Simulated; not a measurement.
# Formation energy and levels of the hydrogen interstitial H_i (antibonding, by P) in BP (F-43m)

Wanted: the transition levels of a hydrogen interstitial in BP (F-43m), from a cell of 54 host atoms with 1 H put in.

Main program and level: unnamed code; place-levels on r2SCAN runs: charge-transition levels and formation energies with image-charge correction and potential alignment at the atomic sites; PAW set soft_1.

## 1. The starting structure

The cell holds 55 atoms: 27 B, 27 P and 1 H. Its edges and angles: a = 9.334 Å, b = 9.334 Å, c = 9.334 Å, α = 60.0°, β = 60.0°, γ = 60.0°. It derives from BP (space group F-43m). Nearest the centre at fractional (0.189, 0.523, 0.523): H55 at 0.00 Å, P10 at 1.39 Å, B17 at 1.95 Å, B29 at 1.95 Å, B33 at 1.95 Å, P46 at 2.13 Å, P8 at 2.13 Å, P4 at 2.13 Å.

Screening for the image-charge correction: ε∞ = 9.31, ε0 = 9.42, computed on the host (DFPT, PBEsol, on the r2SCAN cell), and a cell off the functional's own equilibrium shifts the ionic part.

The relaxed host is scaled by −3.0 % along all axes; the dielectric constants are those of the unstrained host.

The cell's shortest repeat is 9.3 Å.

## 2. The runs of each charge state

A transition level is the Fermi level at which two charge states cost the same, so each charge needs its own total energy, at its own relaxed structure.

Random displacements of about 0.05 Å break the site symmetry at the start, so that the relaxation can reach a distorted minimum if there is one. Forces are taken on a 2×2×2 shifted mesh. The cell holds 1 electron more than the neutral one, with a uniform background that keeps it neutral on the whole.

The sampling was tested on the host first: at the k-points planned (1x1x1 shifted 0.25 0.25 0.25) its energy lies 0.164 eV an atom from the dense-mesh value, so the final energies take a denser sampling.

One state's input; the others differ in charge, spin, start and seed, and in occupations where the table says so.

qm1.relax/input.yaml

```yaml
crystal:
  lattice:
    - [0.0, 6.60041954, 6.60041954]
    - [6.60041954, 0.0, 6.60041954]
    - [6.60041954, 6.60041954, 0.0]
  atoms:
    - { symbol: B, position: [0.0, 0.0, 0.0] }
    - { symbol: P, position: [0.25, 0.25, 0.25] }
    - { symbol: B, position: [0.0, 0.0, 0.33333333] }
    - { symbol: P, position: [0.25, 0.25, 0.58333333] }
[... 1 atom line left out ...]
    - { symbol: P, position: [0.25, 0.25, 0.91666667] }
    - { symbol: B, position: [0.0, 0.33333333, 0.0] }
    - { symbol: P, position: [0.25, 0.58333333, 0.25] }
[... 1 atom line left out ...]
    - { symbol: P, position: [0.25, 0.58333333, 0.58333333] }
    - { symbol: B, position: [0.0, 0.33333333, 0.66666667] }
[... 2 atom lines left out ...]
    - { symbol: P, position: [0.25, 0.91666667, 0.25] }
    - { symbol: B, position: [0.0, 0.66666667, 0.33333333] }
[... 1 atom line left out ...]
    - { symbol: B, position: [0.0, 0.66666667, 0.66666667] }
[... 4 atom lines left out ...]
    - { symbol: P, position: [0.58333333, 0.25, 0.58333333] }
[... 3 atom lines left out ...]
    - { symbol: P, position: [0.58333333, 0.58333333, 0.25] }
    - { symbol: B, position: [0.33333333, 0.33333333, 0.33333333] }
[... 1 atom line left out ...]
    - { symbol: B, position: [0.33333333, 0.33333333, 0.66666667] }
[... 3 atom lines left out ...]
    - { symbol: B, position: [0.33333333, 0.66666667, 0.33333333] }
[... 1 atom line left out ...]
    - { symbol: B, position: [0.33333333, 0.66666667, 0.66666667] }
[... 10 atom lines left out ...]
    - { symbol: P, position: [0.91666667, 0.58333333, 0.58333333] }
[... 1 atom line left out ...]
    - { symbol: P, position: [0.91666667, 0.58333333, 0.91666667] }
[... 3 atom lines left out ...]
    - { symbol: P, position: [0.91666667, 0.91666667, 0.58333333] }
[... 2 atom lines left out ...]
    - { symbol: H, position: [0.189277, 0.522611, 0.522611] }
  host:
    repeats: [3, 3, 3]
    atoms:
      - { symbol: B, position: [0.0, 0.0, 0.0] }
      - { symbol: P, position: [0.75, 0.75, 0.75] }
total_charge: -1
basis:
  ecutwfc: 500
  xc_grid: 2
hamiltonian:
  xc: r2scan
  pseudopotentials: { kind: paw, paw: { folder: soft_1 } }
kpoints:
  mp_grid: { grid: [2, 2, 2], shift: [0.5, 0.5, 0.5] }
scf:
  occupations: { method: fixed }
  max_iter: 80
output:
  forces: true
  charged_corrections:
    epsilon: 9.31
    static_epsilon: 9.42
    defect_position: [0.189277, 0.522611, 0.522611]
relax:
  f_tol: 0.02
  max_steps: 80
  random_displacement: { amplitude: 0.05, seed: 1738 }
checkpoint:
  write: "../qm1.relax.run"
  compress: false
  write_wavefunctions: true
  write_every: 100000
```

On the command line:

```bash
dft run input.yaml --threads 4 --pin off --max-ram 7536MiB --backend cpu --events-out ev --progress --plain --runs-dir out
```

The run of this state that the levels use, under r2SCAN:

qm1.point/input.yaml

```yaml
crystal:
  checkpoint: "../qm1.relax.run"
  host: checkpoint
total_charge: -1
basis:
  ecutwfc: 500
  xc_grid: 2
hamiltonian:
  xc: r2scan
  pseudopotentials: { kind: paw, paw: { folder: soft_1 } }
kpoints:
  mp_grid: { grid: [2, 2, 2], shift: [0.5, 0.5, 0.5] }
scf:
  occupations: { method: fixed }
  max_iter: 80
output:
  forces: true
  eigenvalues: true
  charged_corrections:
    epsilon: 9.31
    static_epsilon: 9.42
    defect_position: [0.189277, 0.522611, 0.522611]
  eigenstates: { localisation: true }
  populations: true
  band_densities: [{ bands: [v1, v1] }, { bands: [c1, c1] }]
  write_density: true
  write_potential: true
  volumetric_format: npy
  elf: true
checkpoint:
  read: "../qm1.relax.run"
  write: "../qm1.point.run"
  compress: false
  write_wavefunctions: false
  write_every: 100000
```

On the command line:

```bash
dft run input.yaml --threads 4 --pin off --max-ram 7536MiB --backend cpu --events-out ev --progress --plain --runs-dir out
```

Relaxations under r2SCAN at a 2×2×2 shifted mesh; times on 4 threads of Arm Neoverse V1, shared host:

```tsv
charge	moment (μB)	occupations	outcome	steps	largest displacement against the far atoms (Å)	time
−1	0	fixed	converged	6	0.52	2.3 min
0	1	fixed	converged	5	0.51	5.4 min
+1	0	fixed	converged	9	0.81	3.1 min
```

Single points under r2SCAN at a 2×2×2 shifted mesh; times on 4 threads of Arm Neoverse V1, shared host:

```tsv
charge	moment (μB)	occupations	outcome	time
−1	0	fixed	converged	35 s
0	1	fixed	converged	51 s
+1	0	fixed	converged	24 s
```

Distances (Å) from H55 to the nearest atoms after relaxation with r2SCAN:

```tsv
charge	moment (μB)	1.	2.	3.	4.	5.	6.
−1	0	P 1.87	P 1.87	P 1.87	P 1.87	B 2.22	B 2.22
0	1	P 1.91	P 1.91	P 1.91	P 1.91	B 2.21	B 2.22
+1	0	B 1.23	P 1.63	P 1.74	B 2.41	B 2.42	B 2.47
```

## 3. Placing the levels, r2SCAN

A charged cell interacts with its images and the background, and its potential has another zero than the host's. place-levels removes the first by a point-charge model, screened by the static dielectric constant since the ions have relaxed around the charge, and the second by comparing potentials at atoms far from the defect.

The host is a run of the defect-free crystal in the same cutoffs, grids and k-points, so that basis and sampling errors cancel in part in the differences. The host is run in a cell of 2 atoms on a matching mesh. Its band edges are searched through the zone by a band path, so the gap is smaller than, or equal to, that on the mesh. Chemical potentials are energies per atom of H (H2 molecule), run with the same functional and cutoff.

levels.point.yaml

```yaml
host:
  run: host.point.run
states: [qm1.point.run, q0_M1.point.run, qp1.point.run]
geometry_from:
  qm1.point.run: qm1.relax.run
  q0_M1.point.run: q0_M1.relax.run
  qp1.point.run: qp1.relax.run
  host.point.run: host.relax.run
chemical_potentials:
  H:
    energy: -15.945394
    dataset: "<sha256 of the dataset>"
epsilon: 9.31
static_epsilon: 9.42
vertical:
  - { from: qm1.point.run, to: qm1.point_neutral.run }
  - { from: qp1.point.run, to: qp1.point_neutral.run }
```

On the command line:

```bash
dft place-levels levels.point.yaml -- --threads 4 --pin off --max-ram 7536MiB
```

It took 0.33 s on 4 threads of Arm Neoverse V1, shared host.

Q: Predict the gap of the host and level (plus 1/minus 1).

Of the charges placed (−1, 0 and +1), the lowest changes at 0.59 eV (+1/−1) above the valence top, in a gap of 1.27 eV. (+1/−1) passes over charge 0, which lies 0.03 eV above the two there; a lower structure or spin state of it, if missed, would change that. Charges above +1 and below −1 were not placed, so these runs say nothing of levels that involve them.

- gap of the host: 1.27 eV (r2SCAN)
- level (plus 1/0): 0.63 eV above the valence top, not a change between lowest states
- level (0/minus 1): 0.56 eV above the valence top, not a change between lowest states
- level (plus 1/minus 1): 0.59 eV above the valence top
- lowest of the charges placed, just above the valence top (0.02 eV): +1
- lowest of the charges placed, just below the conduction bottom (0.02 eV): −1
- lowest formation energy at mid-gap of the charges run, elemental references: 3.13 eV

States placed: +1 at 0 μB; 0 at 1 μB; −1 at 0 μB. Other spin states or structures, where not listed, weren't placed. H is taken at its element; compounds, which aren't counted here, bound the chemical potentials and would shift these formation energies. The program doubts the alignment of potentials for at least one state, a sign that the cell is small. Keep in mind: r2SCAN makes the gap too small and tends to spread out bound carriers.

[Logs are printed without paths, hosts, clocks, repeated set-up lines and the standing remarks that a program may print on its own settings, such as how far it seeks lower states.]

[Hosts, paths, dates, database ids (printed as entryN), source tags and the programs' standing remarks are cut or masked in the printed files.]

[Where a table of states has a column of steps, it counts the stored structures, which are thinned; the runs took as many ionic steps or more.]

[A defect's name tells the site on which it was built; relaxed atoms can leave that site.]

[For some hosts the program warned that the k-mesh of the response run may be too coarse for force constants and the static dielectric constant; such warnings are not shown here.]
